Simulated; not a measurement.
**AlN (F-43m): N_Al, q = −2**

How does the lattice of AlN (F-43m) respond to N_Al at charge −2, and which states lie at the filling edge? The model is a cell of 54 host atoms with 1 Al taken out and 1 N put in.

Method: plane-wave PAW DFT, r2SCAN; relaxation and single points of a defect supercell at fixed charge in a uniform background.

## (1) The starting structure

The cell holds 54 atoms: 26 Al and 28 N. Cell: a = 9.269 Å, b = 9.269 Å, c = 9.269 Å, α = 60.0°, β = 60.0°, γ = 60.0°. It derives from AlN (space group F-43m). Nearest the centre at fractional (0.333, 0.667, 0.667): N35 at 0.00 Å, N34 at 1.89 Å, N30 at 1.89 Å, N18 at 1.89 Å, N36 at 1.89 Å, Al23 at 3.09 Å, Al31 at 3.09 Å, Al5 at 3.09 Å. The cell carries charge −2.

Coordinates:

```xyz
54
Lattice="0.0000 6.5542 6.5542 6.5542 0.0000 6.5542 6.5542 6.5542 0.0000" Properties=species:S:1:pos:R:3 pbc="T T T"
Al    0.0000    0.0000    0.0000
N     1.0924    1.0924    1.0924
Al    2.1847    2.1847    0.0000
N     3.2771    3.2771    1.0924
Al    4.3695    4.3695    0.0000
N     5.4618    5.4618    1.0924
Al    2.1847    0.0000    2.1847
N     3.2771    1.0924    3.2771
Al    4.3695    2.1847    2.1847
N     5.4618    3.2771    3.2771
Al    6.5542    4.3695    2.1847
N     7.6466    5.4618    3.2771
Al    4.3695    0.0000    4.3695
N     5.4618    1.0924    5.4618
Al    6.5542    2.1847    4.3695
N     7.6466    3.2771    5.4618
Al    8.7389    4.3695    4.3695
N     9.8313    5.4618    5.4618
Al    0.0000    2.1847    2.1847
N     1.0924    3.2771    3.2771
Al    2.1847    4.3695    2.1847
N     3.2771    5.4618    3.2771
Al    4.3695    6.5542    2.1847
N     5.4618    7.6466    3.2771
Al    2.1847    2.1847    4.3695
N     3.2771    3.2771    5.4618
Al    4.3695    4.3695    4.3695
N     5.4618    5.4618    5.4618
Al    6.5542    6.5542    4.3695
N     7.6466    7.6466    5.4618
Al    4.3695    2.1847    6.5542
N     5.4618    3.2771    7.6466
Al    6.5542    4.3695    6.5542
N     7.6466    5.4618    7.6466
N     8.7389    6.5542    6.5542
N     9.8313    7.6466    7.6466
Al    0.0000    4.3695    4.3695
N     1.0924    5.4618    5.4618
Al    2.1847    6.5542    4.3695
N     3.2771    7.6466    5.4618
Al    4.3695    8.7389    4.3695
N     5.4618    9.8313    5.4618
Al    2.1847    4.3695    6.5542
N     3.2771    5.4618    7.6466
Al    4.3695    6.5542    6.5542
N     5.4618    7.6466    7.6466
Al    6.5542    8.7389    6.5542
N     7.6466    9.8313    7.6466
Al    4.3695    4.3695    8.7389
N     5.4618    5.4618    9.8313
Al    6.5542    6.5542    8.7389
N     7.6466    7.6466    9.8313
Al    8.7389    8.7389    8.7389
N     9.8313    9.8313    9.8313
```

Known beforehand: the electronic dielectric constant, 4.64, and the static one, 8.51, computed on the host (DFPT, PBEsol, on the r2SCAN cell), and a cell off the functional's own equilibrium shifts the ionic part.

The cell's shortest repeat is 9.3 Å.

## (2) Geometry, r2SCAN

Random displacements of about 0.05 Å break the site symmetry at the start, so that the relaxation can reach a distorted minimum if there is one. Forces are taken at one point at (¼, ¼, ¼). The cell holds 2 electrons more than the neutral one, with a uniform background that keeps it neutral on the whole.

qm2.relax/input.yaml

```yaml
crystal:
  lattice:
    - [0.0, 2.18472995, 2.18472995]
    - [2.18472995, 0.0, 2.18472995]
    - [2.18472995, 2.18472995, 0.0]
  atoms:
    - { symbol: Al, position: [0.0, 0.0, 0.0] }
    - { symbol: "N", position: [0.25, 0.25, 0.25] }
  supercell: [3, 3, 3]
  defects: [{ substitution: { at: 34, symbol: "N" } }]
total_charge: -2
basis:
  ecutwfc: 500
  xc_grid: 2
hamiltonian:
  xc: r2scan
  pseudopotentials: { kind: paw, paw: { folder: soft_1 } }
kpoints:
  mp_grid: { grid: [1, 1, 1], shift: [0.25, 0.25, 0.25] }
scf:
  occupations: { method: fixed }
  max_iter: 60
output:
  forces: true
  charged_corrections: { epsilon: 4.64, static_epsilon: 8.51 }
relax:
  f_tol: 0.02
  max_steps: 80
  random_displacement: { amplitude: 0.05, seed: 2581 }
checkpoint:
  write: "../qm2.relax.run"
  compress: false
  write_wavefunctions: true
  write_every: 100000
```

Started as:

```bash
$ dft run input.yaml --threads 4 --pin off --max-ram 7536MiB --backend cpu --events-out ev --progress --plain --runs-dir out
```

Numbers of over 12 decimals in the logs are rounded to 6 here.

The program printed:

```text
[... repeated set-up lines and file paths are left out, and long positions are rounded to six places ...]
Engine: dft, aarch64-unknown-linux-gnu
Pseudopotentials: kind: paw
Pseudopotential: Al, paw, valence charge 3, recommended cutoff 500 eV (meta_gga), soft_1/Al.paw
Pseudopotential: N, paw, valence charge 5, recommended cutoff 500 eV (meta_gga), soft_1/N.paw
Functional definition: r2SCAN
  parameter k0 = 0.174
  parameter k1 = 0.065
  parameter a1 = 4.9479
  exchange = r2scan_x(k0 = k0, k1 = k1, a1 = a1)
  correlation = r2scan_c
Crystal: 54 atoms, lattice volume = 563.102 Å³
Basis set: ecut = 500 eV, 14331 PW (Γ), exchange–correlation on 144×144×144 points (8 copies of the dense FFT grid, shifted against one another)
Bands: 164, of which v1, the nominal top of the filled ones, is band 110 counted from 1 (109 counted from 0)
Symmetry: 1 space group operations
k-points: 1
Non-local potential: Al, projectors of the file, l = 0: 2, l = 1: 2, l = 2: 1
Non-local potential: N, projectors of the file, l = 0: 2, l = 1: 2, l = 2: 1
PAW form: soft (Blöchl's): semilocal exchange-correlation on the pseudo side does not see the compensation charge
PAW frozen core: Al, regenerated for the run's functional (the file was generated under x = pbe(κ = 0.804, μ = 0.219515), c = pbe(β = 0.066725))
PAW frozen core: N, regenerated for the run's functional (the file was generated under x = pbe(κ = 0.804, μ = 0.219515), c = pbe(β = 0.066725))
PAW one-centre angular grid: Al, 302 points (default); XC on 160 Gauss nodes
PAW one-centre angular grid: N, 302 points (default); XC on 160 Gauss nodes
Initial density: superposition of atomic densities (chi_scale 0.1, normalization cell, long waves kept (reshape's long-wave potential 0.28 eV rms))
Initial wavefunctions: pseudopotential atomic-orbital guess
Functional: x = r2scan, c = r2scan; τ floored in thin density (d = 2e-4 eV/Å³)
SCF iter   1: F=—  HF=-24904.159869 eV  |F-HF|=—  |Δ(HF+E_count)|=         —  Δρ=1.35e-1  dr2=1.42e2  dr2_τ=1.50e1  ethr=3.10e-3  ⟨swp⟩=5.0  Hψ=544  notcnv=0  defer=51
preconditioner: auto → Resta (q_TF=auto, 2.333 Å⁻¹)  ε∞=3.4  [insulator: Δε(μ)=0.475 eV  Ē_g=15.014 eV  n_scr=112 (ndim 8)  ℏωp=23.2 eV  f_vac=0.000  ε∞_Penn≈3.4]
SCF iter   2: F=—  HF=-24877.112316 eV  |F-HF|=—  |Δ(HF+E_count)|=    2.70e1  Δρ=7.41e-2  dr2=3.06e1  dr2_τ=6.25e0  ethr=3.10e-3  ⟨swp⟩=4.0  Hψ=337  notcnv=0  defer=52
SCF iter   3: F=—  HF=-24877.349107 eV  |F-HF|=—  |Δ(HF+E_count)|=   2.37e-1  Δρ=4.55e-2  dr2=1.56e1  dr2_τ=1.99e0  ethr=3.10e-3  ⟨swp⟩=3.0  Hψ=294  notcnv=0  defer=51
SCF iter   4: F=—  HF=-24876.301464 eV  |F-HF|=—  |Δ(HF+E_count)|=    1.05e0  Δρ=2.30e-2  dr2=2.51e0  dr2_τ=1.70e-1  ethr=3.10e-3  ⟨swp⟩=2.0  Hψ=257  notcnv=0  defer=52
SCF iter   5: F=—  HF=-24876.423616 eV  |F-HF|=—  |Δ(HF+E_count)|=   1.22e-1  Δρ=1.92e-2  dr2=1.40e0  dr2_τ=8.64e-2  ethr=1.14e-3  ⟨swp⟩=2.0  Hψ=176  notcnv=0  defer=52
SCF iter   6: F=—  HF=-24876.360496 eV  |F-HF|=—  |Δ(HF+E_count)|=   6.31e-2  Δρ=4.86e-3  dr2=1.64e-1  dr2_τ=1.72e-2  ethr=6.35e-4  ⟨swp⟩=2.0  Hψ=124  notcnv=0  defer=52
SCF iter   7: F=—  HF=-24876.349276 eV  |F-HF|=—  |Δ(HF+E_count)|=   1.12e-2  Δρ=2.34e-3  dr2=1.47e-2  dr2_τ=2.11e-3  ethr=7.44e-5  ⟨swp⟩=3.0  Hψ=207  notcnv=0  defer=52
SCF iter   8: F=—  HF=-24876.351896 eV  |F-HF|=—  |Δ(HF+E_count)|=   2.62e-3  Δρ=1.33e-3  dr2=9.57e-3  dr2_τ=4.78e-4  ethr=6.66e-6  ⟨swp⟩=2.0  Hψ=204  notcnv=0  defer=52
SCF iter   9: F=—  HF=-24876.351843 eV  |F-HF|=—  |Δ(HF+E_count)|=   5.32e-5  Δρ=5.70e-4  dr2=1.39e-3  dr2_τ=1.25e-4  ethr=4.35e-6  ⟨swp⟩=2.0  Hψ=166  notcnv=0  defer=52
SCF iter  10: F=—  HF=-24876.352015 eV  |F-HF|=—  |Δ(HF+E_count)|=   1.72e-4  Δρ=5.95e-4  dr2=1.13e-3  dr2_τ=8.39e-5  ethr=6.32e-7  ⟨swp⟩=2.0  Hψ=202  notcnv=0  defer=52
SCF iter  11: F=—  HF=-24876.352020 eV  |F-HF|=—  |Δ(HF+E_count)|=   5.98e-6  Δρ=1.73e-4  dr2=1.08e-4  dr2_τ=5.90e-6  ethr=5.12e-7  ⟨swp⟩=1.0  Hψ=119  notcnv=0  defer=52
SCF iter  12: F=—  HF=-24876.352033 eV  |F-HF|=—  |Δ(HF+E_count)|=   1.20e-5  Δρ=1.09e-4  dr2=4.71e-5  dr2_τ=3.04e-6  ethr=4.91e-8  ⟨swp⟩=2.0  Hψ=121  notcnv=0  defer=52
SCF iter  13: F=-24876.352033 eV  HF=-24876.352034 eV  |F-HF|=1.47e-6  |Δ(HF+E_count)|=   1.50e-6  Δρ=4.61e-5  dr2=6.79e-6  dr2_τ=2.83e-7  ethr=4.55e-9  ⟨swp⟩=2.0  Hψ=398  notcnv=0
SCF 1 converged in 13 iterations: F = -24876.352033 eV  dr2 = 6.79e-6
  greatest PAW one-centre occupation: 0.898 electrons in one spin orbital (limit 2), on the N atom at site 34 (counted from 0), in its partial waves of l = 0
relax step   1: F+E_penalty+E_count = -24876.35203255 eV  Δ(F+E_penalty+E_count) = +0.000e0 eV  max|allowed force component| = 3.085e0 eV/Å  Δτ_max = 0.0000 Å  (13 SCF iters, dr2 threshold 1.00e-5 eV, accepted)
[... the SCF cycles and remarks between the steps are left out from here to the last step ...]
relax step   2: F+E_penalty+E_count = -24878.74359173 eV  Δ(F+E_penalty+E_count) = -2.392e0 eV  max|allowed force component| = 4.103e0 eV/Å  Δτ_max = 0.1993 Å  (7 SCF iters, dr2 threshold 1.00e-4 eV, accepted)
relax step   3: F+E_penalty+E_count = -24880.26348231 eV  Δ(F+E_penalty+E_count) = -1.520e0 eV  max|allowed force component| = 2.615e0 eV/Å  Δτ_max = 0.1949 Å  (7 SCF iters, dr2 threshold 1.00e-4 eV, accepted)
relax step   4: F+E_penalty+E_count = -24881.04050278 eV  Δ(F+E_penalty+E_count) = -7.770e-1 eV  max|allowed force component| = 1.291e0 eV/Å  Δτ_max = 0.1950 Å  (6 SCF iters, dr2 threshold 1.00e-4 eV, accepted)
relax step   5: F+E_penalty+E_count = -24881.35645006 eV  Δ(F+E_penalty+E_count) = -3.159e-1 eV  max|allowed force component| = 4.756e-1 eV/Å  Δτ_max = 0.1189 Å  (6 SCF iters, dr2 threshold 1.00e-4 eV, accepted)
relax step   6: F+E_penalty+E_count = -24881.47240165 eV  Δ(F+E_penalty+E_count) = -1.160e-1 eV  max|allowed force component| = 6.816e-1 eV/Å  Δτ_max = 0.2000 Å  (7 SCF iters, dr2 threshold 3.07e-5 eV, accepted)
relax step   7: F+E_penalty+E_count = -24881.53766426 eV  Δ(F+E_penalty+E_count) = -6.526e-2 eV  max|allowed force component| = 2.517e-1 eV/Å  Δτ_max = 0.0717 Å  (6 SCF iters, dr2 threshold 6.31e-5 eV, accepted)
relax step   8: F+E_penalty+E_count = -24881.55981767 eV  Δ(F+E_penalty+E_count) = -2.215e-2 eV  max|allowed force component| = 2.311e-1 eV/Å  Δτ_max = 0.0261 Å  (6 SCF iters, dr2 threshold 8.63e-6 eV, accepted)
relax step   9: F+E_penalty+E_count = -24881.61039535 eV  Δ(F+E_penalty+E_count) = -5.058e-2 eV  max|allowed force component| = 4.734e-1 eV/Å  Δτ_max = 0.0911 Å  (7 SCF iters, dr2 threshold 7.28e-6 eV, accepted)
relax step  10: F+E_penalty+E_count = -24881.60591751 eV  Δ(F+E_penalty+E_count) = +4.478e-3 eV  max|allowed force component| = 5.100e-1 eV/Å  Δτ_max = 0.1035 Å  (6 SCF iters, dr2 threshold 1.00e-4 eV, rejected (line search))
relax step  11: F+E_penalty+E_count = -24881.64400287 eV  Δ(F+E_penalty+E_count) = -3.361e-2 eV  max|allowed force component| = 2.406e-1 eV/Å  Δτ_max = 0.0504 Å  (9 SCF iters, accepted)
relax step  12: F+E_penalty+E_count = -24881.66746399 eV  Δ(F+E_penalty+E_count) = -2.346e-2 eV  max|allowed force component| = 2.353e-1 eV/Å  Δτ_max = 0.1000 Å  (6 SCF iters, dr2 threshold 1.50e-5 eV, accepted)
relax step  13: F+E_penalty+E_count = -24881.67648534 eV  Δ(F+E_penalty+E_count) = -9.021e-3 eV  max|allowed force component| = 1.941e-1 eV/Å  Δτ_max = 0.0579 Å  (7 SCF iters, dr2 threshold 1.43e-5 eV, accepted)
relax step  14: F+E_penalty+E_count = -24881.69006840 eV  Δ(F+E_penalty+E_count) = -1.358e-2 eV  max|allowed force component| = 1.723e-1 eV/Å  Δτ_max = 0.0475 Å  (6 SCF iters, dr2 threshold 2.56e-5 eV, accepted)
relax step  15: F+E_penalty+E_count = -24881.70297257 eV  Δ(F+E_penalty+E_count) = -1.290e-2 eV  max|allowed force component| = 4.581e-2 eV/Å  Δτ_max = 0.0698 Å  (7 SCF iters, dr2 threshold 2.02e-5 eV, accepted)
relax step  16: F+E_penalty+E_count = -24881.70334112 eV  Δ(F+E_penalty+E_count) = -3.685e-4 eV  max|allowed force component| = 5.367e-2 eV/Å  Δτ_max = 0.0161 Å  (8 SCF iters, accepted)
relax step  17: F+E_penalty+E_count = -24881.70335900 eV  Δ(F+E_penalty+E_count) = -1.789e-5 eV  max|allowed force component| = 5.299e-2 eV/Å  Δτ_max = 0.0025 Å  (6 SCF iters, accepted)
relax step  18: F+E_penalty+E_count = -24881.70347122 eV  Δ(F+E_penalty+E_count) = -1.122e-4 eV  max|allowed force component| = 5.543e-2 eV/Å  Δτ_max = 0.0166 Å  (6 SCF iters, dr2 threshold 2.74e-6 eV, accepted)
relax step  19: F+E_penalty+E_count = -24881.70396078 eV  Δ(F+E_penalty+E_count) = -4.896e-4 eV  max|allowed force component| = 5.739e-3 eV/Å  Δτ_max = 0.0077 Å  (5 SCF iters, dr2 threshold 3.00e-6 eV, accepted)
iter 1 solved again at ethr=3.61e-10 eV; its pass at ethr=3.10e-3 eV (dr2=7.95e-7 eV) is discarded
SCF iter   1: F=—  HF=-24881.703961 eV  |F-HF|=—  |Δ(HF+E_count)|=         —  Δρ=1.26e-5  dr2=7.95e-7  dr2_τ=5.05e-8  ethr=3.61e-10  ⟨swp⟩=1.0  Hψ=386  notcnv=0  defer=49
SCF iter   2: F=—  HF=-24881.703961 eV  |F-HF|=—  |Δ(HF+E_count)|=   8.90e-8  Δρ=7.73e-6  dr2=2.45e-7  dr2_τ=2.19e-8  ethr=3.61e-10  ⟨swp⟩=2.0  Hψ=201  notcnv=0  defer=49
SCF iter   3: F=-24881.703961 eV  HF=-24881.703961 eV  |F-HF|=7.17e-10  |Δ(HF+E_count)|=   6.48e-8  Δρ=4.03e-6  dr2=8.82e-8  dr2_τ=6.84e-9  ethr=4.55e-11  ⟨swp⟩=4.0  Hψ=392  notcnv=0
SCF 20 converged in 3 iterations: F = -24881.703961 eV  dr2 = 8.82e-8
relax step  20: F+E_penalty+E_count = -24881.70396107 eV  Δ(F+E_penalty+E_count) = -2.831e-7 eV  max|allowed force component| = 5.740e-3 eV/Å  Δτ_max = 0.0000 Å  (3 SCF iters, accepted)
NSCF: frozen V_eff on 1 k-points
the band table was solved once a step of the walk had ended and its energy, with any forces and stress, was formed, with the checks that follow a solve (917 applications of the Hamiltonian). They found nothing against the state; [...]
iter 1 solved again at ethr=4.01e-11 eV; its pass at ethr=3.10e-3 eV (dr2=8.81e-8 eV) is discarded
SCF iter   1: F=—  HF=-24881.703961 eV  |F-HF|=—  |Δ(HF+E_count)|=         —  Δρ=4.03e-6  dr2=8.82e-8  dr2_τ=6.84e-9  ethr=4.01e-11  ⟨swp⟩=1.0  Hψ=457  notcnv=0
SCF iter   2: F=-24881.703961 eV  HF=-24881.703961 eV  |F-HF|=6.52e-9  |Δ(HF+E_count)|=   1.71e-8  Δρ=2.77e-6  dr2=3.35e-8  dr2_τ=2.80e-9  ethr=4.01e-11  ⟨swp⟩=4.0  Hψ=390  notcnv=0
SCF 21 converged in 2 iterations: F = -24881.703961 eV  dr2 = 3.35e-8
NSCF: frozen V_eff on 1 k-points
the band table was solved once a step of the walk had ended and its energy, with any forces and stress, was formed, with the checks that follow a solve (660 applications of the Hamiltonian). They found nothing against the state; [...]
SCF converged after 2 iterations
Free energy (F): -24881.703961 eV
Harris-Foulkes:  -24881.703961 eV  (|F-HF|=6.52e-9)
Internal energy: -24881.703961 eV  (E = F + TS)
E sigma→0 (E₀):  -24881.703961 eV
Fermi energy:    8.964023 eV
--- Per-component energies (eV) ---
  E_band       = 286.460317
  E_kinetic    = 4392.404933
  E_local      = -5948.258255  (includes V_loc(G=0)·N_el)
  E_nonlocal   = 1209.968796
  E_hartree    = 2198.412082
  E_xc         = -2638.262274
  E_vxc        = -3255.636381  (∫ρ·V_xc dr)
  E_paw        = -15991.178040  (= ΣΔE_a)
  E_vpaw       = -683.713070  (= ΣTr[D̂ρ^β])
  E_aug_tail   = -0.000152  (compensation charges beyond the density's cutoff)
  E_vtau       = 174.870236  (kinetic-family band-sum trace: ∫τ·v_τ [+ j·A + Jᵃ·Aᵃ] dr)
  E_ewald      = -8102.400426
  E_core_change = -2.390625  (= ΣΔE_core)
  E_smearing   = -0.000000  (= −TS)
  E_closure    = 0.000000  (closes the sum)
  E_deformation_potential = -33.900478  (in the stress; not in F)
  Σ components = -24881.703961   (vs F -24881.703961, Δ=0.00e0)
--- Forces (eV/Å), atoms counted from 1 ---
  atom   1  Al     0.00082412    -0.00016865    -0.00178737
  atom   2  N      0.00030706    -0.00077527     0.00002301
  [... 2 atoms left out ...]
  atom   5  Al     0.00199355     0.00249479    -0.00282441
  [... 7 atoms left out ...]
  atom  13  Al     0.00024018     0.00120147     0.00104802
  [... 4 atoms left out ...]
  atom  18  N     -0.00071483     0.00232110    -0.00455156
  [... 4 atoms left out ...]
  atom  23  Al     0.00323530     0.00061737    -0.00285576
  [... 6 atoms left out ...]
  atom  30  N      0.00100999     0.00001801    -0.00342323
  atom  31  Al     0.00093805    -0.00391654     0.00429560
  [... 2 atoms left out ...]
  atom  34  N      0.00144459     0.00251358     0.00531220
  atom  35  N     -0.00513964    -0.00091773    -0.00190365
  atom  36  N     -0.00209022     0.00124178    -0.00279710
  [... 16 atoms left out ...]
  atom  53  Al    -0.00037671    -0.00167333    -0.00047877
  [... 1 atom left out ...]
  max |Σ_I F_I| component: 2.34e-2 eV/Å
--- Charged-cell corrections in eV (Makov–Payne, q = -2.000 e, ε = 8.510) ---
  F (periodic)     = -24881.703961  (uncorrected; the corrections below are reported, never added to it)
  E_corr1          = +1.183667  (monopole, q²α_M/2εL)
  F Makov-Payne    = -24880.520294  (F + E_corr1; no measured alignment; for a localised charge, not one spread in a band: unchecked)
  no potential alignment in this run, which stands beside a crystal: run the host's input off dft write-host-input, and read the two finished runs by dft place-levels (neither reads a slab, a wire or a sheet, whose cell leaves a vacuum)
--- Band table (eV) ---
  k-point 0: bands = ["-10.6871", "-9.0866", "-8.3935", "-8.0533", [... 156 left out ...] "17.9456", "17.9831", "18.1713", "18.3685"]
--- Relaxed structure (20 steps of the walk, 19 accepted, 0 SCFs on fresh bases) ---
  F+E_penalty+E_count = -24881.70396107 eV   max|allowed force component| = 5.740e-3 eV/Å
  atoms:
    - { symbol: Al, position: [7.82766425444725e-5, -5.3578064125357084e-5, -0.000800] }
    - { symbol: N, position: [0.083706, 0.084677, 0.081659] }
    [... 2 atoms left out ...]
    - { symbol: Al, position: [-0.000161, 0.001960, 0.662760] }
    [... 7 atoms left out ...]
    - { symbol: Al, position: [0.007636, 0.668407, -0.007471] }
    [... 4 atoms left out ...]
    - { symbol: N, position: [0.050521, 0.767847, 0.757125] }
    [... 4 atoms left out ...]
    - { symbol: Al, position: [0.332691, -0.000929, 0.662888] }
    [... 6 atoms left out ...]
    - { symbol: N, position: [0.435132, 0.383250, 0.757101] }
    - { symbol: Al, position: [0.327311, 0.660012, 0.001167] }
    [... 2 atoms left out ...]
    - { symbol: N, position: [0.426282, 0.759009, 0.388408] }
    - { symbol: N, position: [0.318988, 0.651793, 0.769765] }
    - { symbol: N, position: [0.415655, 0.748475, 0.756438] }
    [... 16 atoms left out ...]
    - { symbol: Al, position: [0.666293, 0.665395, 0.662962] }
    [... 1 atom left out ...]
```

It took 2.1 min on 4 threads of Arm Neoverse V2, shared host; peak memory 1.1 GiB.

The steps of the relaxation:

```
step  energy less that of the first step (eV)  largest force component (eV/Å)
   1                                   0.0000                          3.0846
   2                                  -2.3916                          4.1032
   3                                  -3.9114                          2.6147
   4                                  -4.6885                          1.2905
   5                                  -5.0044                          0.4756
   6                                  -5.1204                          0.6816
   7                                  -5.1856                          0.2517
   8                                  -5.2078                          0.2311
   9                                  -5.2584                          0.4734
  10                                  -5.2539                          0.5100
  11                                  -5.2920                          0.2406
  12                                  -5.3154                          0.2353
  13                                  -5.3245                          0.1941
  14                                  -5.3380                          0.1723
  15                                  -5.3509                          0.0458
  16                                  -5.3513                          0.0537
  17                                  -5.3513                          0.0530
  18                                  -5.3514                          0.0554
  19                                  -5.3519                          0.0057
  20                                  -5.3519                          0.0057
```

Relaxation step 10 was tried and not accepted.

The atoms that moved most (Å, from the sites as typed, ahead of the random displacement, the mean shift of all atoms taken out):

```
atom      dx      dy      dz  length
 N35   0.579   0.579  -0.191   0.841
 N18   0.165  -0.171  -0.098   0.257
 N30  -0.171   0.165  -0.098   0.257
 N34  -0.125  -0.125   0.122   0.215
Al31  -0.035  -0.035  -0.083   0.096
Al25  -0.002  -0.036   0.062   0.072
Al13  -0.036  -0.002   0.062   0.072
 N32  -0.037  -0.038  -0.035   0.063
```

The largest force component ends at 0.0057 eV/Å, within the tolerance of 0.02 eV/Å. The energy fell by 5.35 eV, counted from the randomly displaced start.

Neighbours of N35 at the end:

```
atom  distance (Å)
 N36         1.484
 N18         2.203
 N30         2.203
Al31         2.224
Al13         2.555
Al25         2.556
 N34         2.904
Al23         2.907
Al53         2.907
 N14         2.940
 N26         2.940
```

Among the atoms that came to bonding distance: N36–N35 1.48 Å (from 1.89).

(Continued in part 2 of 2.)

[Logs are printed without paths, hosts, clocks, repeated set-up lines and the standing remarks that a program may print on its own settings, such as how far it seeks lower states.]

[Hosts, paths, dates, database ids (printed as entryN), source tags and the programs' standing remarks are cut or masked in the printed files.]

[A defect's name tells the site on which it was built; relaxed atoms can leave that site.]

[For some hosts the program warned that the k-mesh of the response run may be too coarse for force constants and the static dielectric constant; such warnings are not shown here.]
